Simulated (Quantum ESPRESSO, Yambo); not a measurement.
# CdSe (Cadmoselite): Bethe-Salpeter spectra with Yambo, part 2 of 4

Wanted: excitons and ε₂ of CdSe (Cadmoselite), with cost.

Quantum ESPRESSO 7.5 and Yambo 5.3.0; PBE and many-body steps on it, plane waves. Known limits of the many-body steps: not at the basis limit; mesh may overstate the screening; no spin-orbit coupling in some runs; coarse k mesh; bindings not settled in the k mesh.

So far. Step 4 (Screening and self-energy, 3×3×2 mesh, 209 bands …): The gap on the mesh goes from 0.70 eV to 1.28 eV, a correction of +0.58 eV. Step 5 (Empty states on the mesh, 3×3×2 mesh, 140 bands): On this mesh the gap is 0.588 eV.

The database entry behind the starting cell differs from later determinations by our own check (inner coordinate of an old entry), so it need not match the best structure at ambient conditions.

## Step 7: Excitons

Light makes an electron and a hole together. The Bethe-Salpeter equation adds their screened attraction and their exchange, in a window of bands around the gap.

This step: Bethe-Salpeter equation on PBE with a scissors shift with spin-orbit coupling, plane waves, norm-conserving pseudopotentials.

Input file bse3.in:

```
optics
bss
bse
em1s
dipoles
rim_cut
RandQpts= 1000000
RandGvec= 1 RL
Chimod= "HARTREE"
BSKmod= "SEX"
BSEmod= "resonant"
BSSmod= "d"
BSENGexx= 20 Ry
BSENGBlk= 4 Ry
% BSEQptR
 1 | 1 |
%
% BSEBands
 77 | 92 |
%
% BEnRange
 0 | 3 | eV
%
% BDmRange
 0.1 | 0.1 | eV
%
BEnSteps= 61
% BLongDir
 1 | 0 | 0 |
%
% BndsRnXs
 53 | 140 |
%
NGsBlkXs= 4 Ry
% LongDrXs
 1 | 1 | 1 |
%
% KfnQP_E
 0.581 | 1.0 | 1.0 |
%
WRbsWF
FFTGvecs= 47 Ry
```

The run is started by

```sh
$ OMP_NUM_THREADS=2 mpirun -n 8 yambo -F bse3.in -J bse3 -C bse3 > bse3.log
```

The log of the run:

```text
 Yambo, version 5.3.0

 [02] CORE Variables Setup
 =========================

  [... cell, symmetries and grids as in the set-up ...]

  [02.05] Energies & Occupations
  ==============================

  [X] === General ===
  [X] Electronic Temperature                        :  0.000000  0.000000 [eV K]
  [X] Bosonic    Temperature                        :  0.000000  0.000000 [eV K]
  [X] Finite Temperature mode                       : no
  [X] El. density                                   :  0.78285E+24 [cm-3]
  [X] Fermi Level                                   :  8.217937 [eV]

  [X] === Gaps and Widths ===
  [X] Conduction Band Min                           :  0.588032 [eV]
  [X] Valence Band Max                              :  0.000000 [eV]
  [X] Filled Bands                                  :   88
  [X] Empty Bands                                   :   89  140
  [X] Direct Gap                                    :  0.588032 [eV]
  [X] Direct Gap localized at k                     :  1
  [X] Indirect Gap                                  :  0.588032 [eV]
  [X] Indirect Gap between kpts                     :  1  1
  [X] Last valence band width                       :  1.800891 [eV]
  [X] 1st conduction band width                     :  3.687994 [eV]

 [03] Transferred momenta grid and indexing
 ==========================================

 [BZ sampling] Q-grid is User defined and/or read from the database

 IBZ Q-points                                      :   6
 BZ  Q-points                                      :  18

 K/Q-points units:
 rlu = crystal or reduced units; cc = cartesian coordinates; iku = interal k-units

 Q [1]          [rlu]:  0.000000  0.000000  0.000000
 Q [2]          [rlu]:  0.000000  0.000000 -0.500000
 Q [3]          [rlu]: -0.12136E-16  0.33333       0.0000
 Q [4]          [rlu]: -0.12136E-16  0.33333     -0.50000
 Q [5]          [rlu]:  0.333333  0.333333  0.000000
 Q [6]          [rlu]:  0.333333  0.333333 -0.500000

  [03.01] X + BSE indexes
  =======================

   [03.01.01] Sigma indexes
   ========================

 [04] Coloumb potential Random Integration (RIM)
 ===============================================

  [04.01] RIM initialization
  ==========================

  * Diagonal components only detected *

  8 x (sBL volume)        :  0.145330 [a.u.]
  sBZ random points       :  1000000
  Points outside the sBZ  :   7980387
  RL volume               :  0.326993 [a.u.]
  Integrated volume       :  0.327797 [a.u.]

  [04.02] RIM integrals
  =====================

  Gamma point sphere radius             :  0.095368 [a.u.]
  Points outside the sphere             :   800063
  [Int_sBZ(q=0) 1/q^2]*(Vol_sBZ)^(-1/3) =:  7.697419
                                 should be <:  7.795600

  Summary of Coulomb integrals for non-metallic bands |Q|[au] RIM/Bare

  Q [1] 0.100000E-4 0.987406 * Q [2] 0.236818 0.992990
  Q [3] 0.297619 1.087479 * Q [4] 0.380341 1.048230
  Q [5] 0.515491 1.031768 * Q [6] 0.567286 1.024597

 [05] External/Internal QP corrections
 =====================================

 [QP_apply] Action to be applied: USER defined scissor

  [05.01]  QP corrections report
  ==============================

  [K+QP] === General ===
  [K+QP] Electronic Temperature                     :  0.000000  0.000000 [eV K]
  [K+QP] Bosonic    Temperature                     :  0.000000  0.000000 [eV K]
  [K+QP] Finite Temperature mode                    : no
  [K+QP] El. density                                :  0.78285E+24 [cm-3]
  [K+QP] Fermi Level                                :  0.000000 [eV]

  [K+QP] === Gaps and Widths ===
  [K+QP] Conduction Band Min                        :  1.169032 [eV]
  [K+QP] Valence Band Max                           :  0.000000 [eV]
  [K+QP] Filled Bands                               :   88
  [K+QP] Empty Bands                                :   89  140
  [K+QP] Direct Gap                                 :  1.169032 [eV]
  [K+QP] Direct Gap localized at k                  :  1
[...]
-144.6529 -144.6529 -144.6529 -144.6529 -144.6462 -144.6462 -144.6461 -144.6461
  -101.7252 -101.7252 -101.7252 -101.7252  -66.8354  -66.8354  -66.8353  -66.8353
  -61.01878 -61.01878 -61.01854 -61.01854 -61.01716 -61.01716 -61.01711 -61.01711
  -47.29923 -47.29923 -47.29920 -47.29920 -47.28912 -47.28912 -47.28911 -47.28911
  -46.40804 -46.40804 -46.40804 -46.40804 -46.39823 -46.39823 -46.39818 -46.39818
[...]
[... 6 further rows ...]
[...]
18.68287  18.68287  19.83151  19.83152
  Eqp @ K [2]
[...]
[... 6 further rows ...]
[...]
21.35563  21.35563  21.35564  21.35564
  Eqp @ K [3]
[...]
[... 6 further rows ...]
[...]
18.95240  18.97383  20.76661  20.91592
  Eqp @ K [4]
[...]
[... 6 further rows ...]
[...]
18.67839  18.67840  18.68613  18.68614
  Eqp @ K [5]
[...]
[... 6 further rows ...]
[...]
19.94327  19.94327  20.97868  20.97886
  Eqp @ K [6]
[...]
-7.585748 -7.585747 -7.523802 -7.523800 -7.502248 -7.502248 -7.427854 -7.427851
  -7.175989 -7.175986 -7.021422 -7.021419 -4.295590 -4.295587 -4.197843 -4.197841
     [... 6 further rows ...]
   17.43721  17.43722  17.50266  17.50266  18.46504  18.46505  18.46995  18.46995
   19.30231  19.30233  19.32011  19.32012

 [06] Dipoles
 ============

  [06.01] Setup: observables and procedures
  =========================================

  [WARNING] [x,Vnl] slows the Dipoles computation. To neglect it rename the ns.kb_pp file

  [WARNING] [r,Vnl^pseudo] included in position and velocity dipoles.

  [WARNING] In case H contains other non local terms, these are neglected

 [07] Static Dielectric Matrix
 =============================

 [SLK-Inversion]  Pools        :  2
 [SLK-Inversion]  BLACS grid   :  2  2

 [WR./bse3//ndb.em1s]------------------------------------------------------------
  Brillouin Zone Q/K grids (IBZ/BZ)                :   6  18   6  18
  RL vectors                                       :   4079 [WF]
  Coulomb cutoff potential                         : none
  Electronic Temperature                           :  0.000000 [K]
  Bosonic    Temperature                           :  0.000000 [K]
  Static diel. fun.  energies                      : Perdew, Burke & Ernzerhof(X)+Perdew, Burke & Ernzerhof(C)
  wavefunctions                                    : Perdew, Burke & Ernzerhof(X)+Perdew, Burke & Ernzerhof(C)
  Global Gauge                                     : length
  X matrix size                                    :  111
  X band range                                     :   53  140
  X e/h energy range                               : -1.000000 -1.000000 [eV]
  X Time ordering                                  : T
  X Hxc Kernel                                     : HARTREE
  X Drude frequency                                :  0.000000  0.000000
  X poles                                          :  100.0000 [o/o]
  RL vectors in the sum                            :   4079
  [r,Vnl] included                                 : yes
  Field direction                                  :  0.577350E-5  0.577350E-5  0.577350E-5
  BZ energy Double Grid                            : no
  BZ energy DbGd points                            : 0
  BZ Q point size factor                           : -1.000000
  X Optical Averaged directions                    : none

 [08] Bethe Salpeter Equation driver
 ===================================

  [08.01] Bethe Salpeter Equation @q1
  ===================================

   [08.01.01] Transition pre-analysis @q1
   ======================================

   [08.01.02] Transition Groups build-up @q1
   =========================================

   [BSK] Transition groups (total):  24
   [BSK] Size (resonant):   864
   [BSK]         (total):   864
   [BSK] N. of matrices :  1

   [08.01.03] Loading Dipoles @q1
   ==============================

   [08.01.04] Independent Particles properties @q1
   ===============================================

   ==========================================================

   [BSE] Exchange components :  1141
   [BSE] Correlation components :   111   373

    [08.01.05.01] Screened interaction header I/O
    =============================================

    [08.01.05.02] Main kernel loop
    ==============================

    [08.01.05.03] Wave-Function Phases
    ==================================

    [BSE] WF phases found       :  25.00000 [o/o]

   [08.01.06] BSE solver(s) @q1
   ============================

   [SLK-Digonalization]  Pools        :  2
   [SLK-Digonalization]  BLACS grid   :  2  2

   [08.01.07] Diago Solver @q1
   ===========================

 [11] Game Over & Game summary
```

This step gave:

```
transitions in the window                                      : 864
direct gap of the transition levels                            : 1.169 eV
lowest state                                                   : 1.095 eV
first strong exciton (over a fiftieth of the strongest listed) : 1.100 eV
binding of the lowest state below the direct gap               : 0.07379 eV
Coulomb term of one mesh cell                                  : 0.06331 eV
```

The binding is 1.2 times the screened Coulomb term of one mesh cell (0.06 eV), so it is not shown settled.

The lowest state lies at 1.095 eV, 0.074 eV under the direct gap.

Lines within 3 meV are set at the lowest of them, and the highest group, which the list may cut short, is left out. Exciton lines, with heights relative to the strongest:

```
position (eV)  lines merged  strength, relative
        1.095             2                 0.0
        1.100             3                 6.5
        1.116             2                 100
        1.120             1                 0.1
        1.460             1                 0.0
        1.469             3                  23
        1.806             2                 0.0
        1.822             2                 0.0
        2.034             2                 0.0
        2.054             2                 0.0
        2.490             2                 0.0
```

Field along x; broadening 0.1 eV; transition window only. Limits: finite bands, cutoff and mesh; mesh may overstate the screening; coarse k mesh; exciton not shown settled in the k mesh. Table of ε₂ by photon energy; read off at these points:

```
photon energy (eV)   BSE  no electron-hole interaction
              0.00  1.37                          1.15
              0.15  1.79                          1.49
              0.30  2.46                          2.01
              0.45  3.59                          2.86
              0.55  4.87                          3.79
              0.70  8.59                          6.35
              0.85  19.0                          12.8
              1.00  64.1                          36.1
              1.10   144                          93.1
              1.15   132                           133
              1.30  41.1                          54.7
              1.45  42.5                          29.4
              1.55  26.6                          31.9
              1.70  9.35                          11.1
              1.85  4.96                          5.27
              2.00  3.26                          3.27
              2.15  2.46                          2.36
              2.30  2.09                          1.89
              2.45  2.04                          1.69
              2.55  2.19                          1.67
              2.70  3.02                          1.83
              2.85  6.46                          2.49
              3.00  17.1                          4.87
```

## Step 8: Empty states on the mesh, 3×3×4 mesh, 140 bands

This step: Quantum ESPRESSO 7.5; DFT, PBE with spin-orbit coupling, plane waves, norm-conserving pseudopotentials.

Input file pw.in:

```
&control
  calculation = 'nscf'
  prefix = 'x'
  outdir = 'o'
  pseudo_dir = 'pseudo'
/
&system
  ibrav = 0
  nat = 4
  ntyp = 2
  ecutwfc = 104.0
  nbnd = 140
  force_symmorphic = .true.
  noncolin = .true.
  lspinorb = .true.
/
&electrons
  conv_thr = 1e-9
  electron_maxstep = 80
  diago_full_acc = .true.
  diago_thr_init = 5e-6
/
ATOMIC_SPECIES
  Cd 112.41 Cd.upf
  Se 78.971 Se.upf
CELL_PARAMETERS angstrom
  4.3000000000 -0.0000000000 0.0000000000
  -2.1500000000 3.7239092363 0.0000000000
  0.0000000000 0.0000000000 7.0200000000
ATOMIC_POSITIONS crystal
  Cd 0.3333333333 0.6666666667 0.0000000000
  Cd 0.6666666667 0.3333333333 0.5000000000
  Se 0.3333333333 0.6666666667 0.3850000000
  Se 0.6666666667 0.3333333333 0.8850000000
K_POINTS automatic
  3 3 4 0 0 0
```

The run is started by

```sh
$ OMP_NUM_THREADS=1 mpirun -n 16 pw.x -nk 4 -in pw.in > pw.out
```

The log of the run:

```text
[banner, memory and clock lines left out]
Program PWSCF v.7.5 starts

     Atomic positions and unit cell read from directory:
     o/x.save/

     Message from routine setup:
     using ibrav=0 with symmetry is DISCOURAGED, use correct ibrav instead

     bravais-lattice index     =            0
     lattice parameter (alat)  =       8.1258  a.u.
     unit-cell volume          =     758.5798 (a.u.)^3
     number of atoms/cell      =            4
     number of atomic types    =            2
     number of electrons       =        88.00
[...]
k = 0.0000 0.0000-0.3063 ( 13604 PWs)   bands (ev):

  -198.8304-198.8304-198.8304-198.8304-142.3032-142.3032-142.3032-142.3032
  -136.4350-136.4350-136.4349-136.4349-136.4282-136.4282-136.4282-136.4282
[...]
0.7575   0.7575   0.7575   0.7575   5.5323   5.5323   5.5323   5.5323
     [... 6 further rows ...]
    23.3840  23.3840  23.3840  23.3840  28.5382  28.5382  28.5382  28.5382
    28.9926  28.9926  28.9926  28.9926

          k = 0.0000 0.3849 0.0000 ( 13583 PWs)   bands (ev):

     [... further k-points ...]

     highest occupied, lowest unoccupied level (ev):     8.2179    8.8060

     XML data file, pseudopotentials, collected wavefunctions
```

The job ended after 27 s (16 MPI ranks; peak memory 2.2 GiB).

This step gave:

```yaml
gap: 0.5880 eV
k_of_the_valence_top: 0, 0, 0
k_of_the_conduction_bottom: 0, 0, 0
least_direct_gap: 0.5880 eV
k_points_computed: 10
lowest_point_of_the_top_converged_band_above_the_valence_top: 18.11 eV
```

On this mesh the gap is 0.588 eV.

## Step 9: Conversion and set-up

This step: Yambo 5.3.0; conversion and set-up on PBE with spin-orbit coupling, plane waves, norm-conserving pseudopotentials.

The run is started by

```sh
$ (cd o/x.save; p2y > p2y.log; mv SAVE ../..); yambo > setup.log
```

The log of the run:

```text
 Yambo, version 5.3.0

 [02] CORE Variables Setup
 =========================

  [02.01] Unit cells
  ==================

  Cell kind             :  HCP
  Atoms in the cell     :  Cd  Se
  number of Cd atoms    :  2
  number of Se atoms    :  2

  List of atomic masses
  Mass of Cd    :  112.4100
  Mass of Se    :  78.97100

  List of atomic coordinates    : [cc]
  Cd1       : -0.40629E-09   4.6914       0.0000      order 1
  Cd2       :  4.062911  2.345723  6.632939  order 2
  Se1       : -0.40629E-09   4.6914       5.1074      order 3
[...]
IBZ Q-points                                      :  10
 BZ  Q-points                                      :   36

 K/Q-points units:
 rlu = crystal or reduced units; cc = cartesian coordinates; iku = interal k-units

 Q [ 1]         [rlu]:  0.000000  0.000000  0.000000
 Q [ 2]         [rlu]:  0.000000  0.000000  0.250000
 Q [ 3]         [rlu]:  0.000000  0.000000 -0.500000
[...]
Q [ 8]         [rlu]:  0.333333  0.333333  0.250000
 Q [ 9]         [rlu]:  0.333333  0.333333 -0.500000
 Q [10]         [rlu]:  0.12136E-16 -0.33333      0.25000

  [03.01] X indexes
  =================

   [03.01.01] Sigma indexes
   ========================

 [06] Game Over & Game summary
```

(Continued in part 3 of 4.)

[Paths, hosts, dates, memory and timing lines, banners, echoed tables and standing remarks are left out of the program output.]

[Logs are printed without paths, hosts, clocks, repeated set-up lines and the standing remarks that a program may print on its own settings, such as how far it seeks lower states.]

[Runs of the session that timed out or met a known fault of the program may be left out.]

[Hosts, paths, dates, database ids (printed as entryN), source tags and the programs' standing remarks are cut or masked in the printed files.]
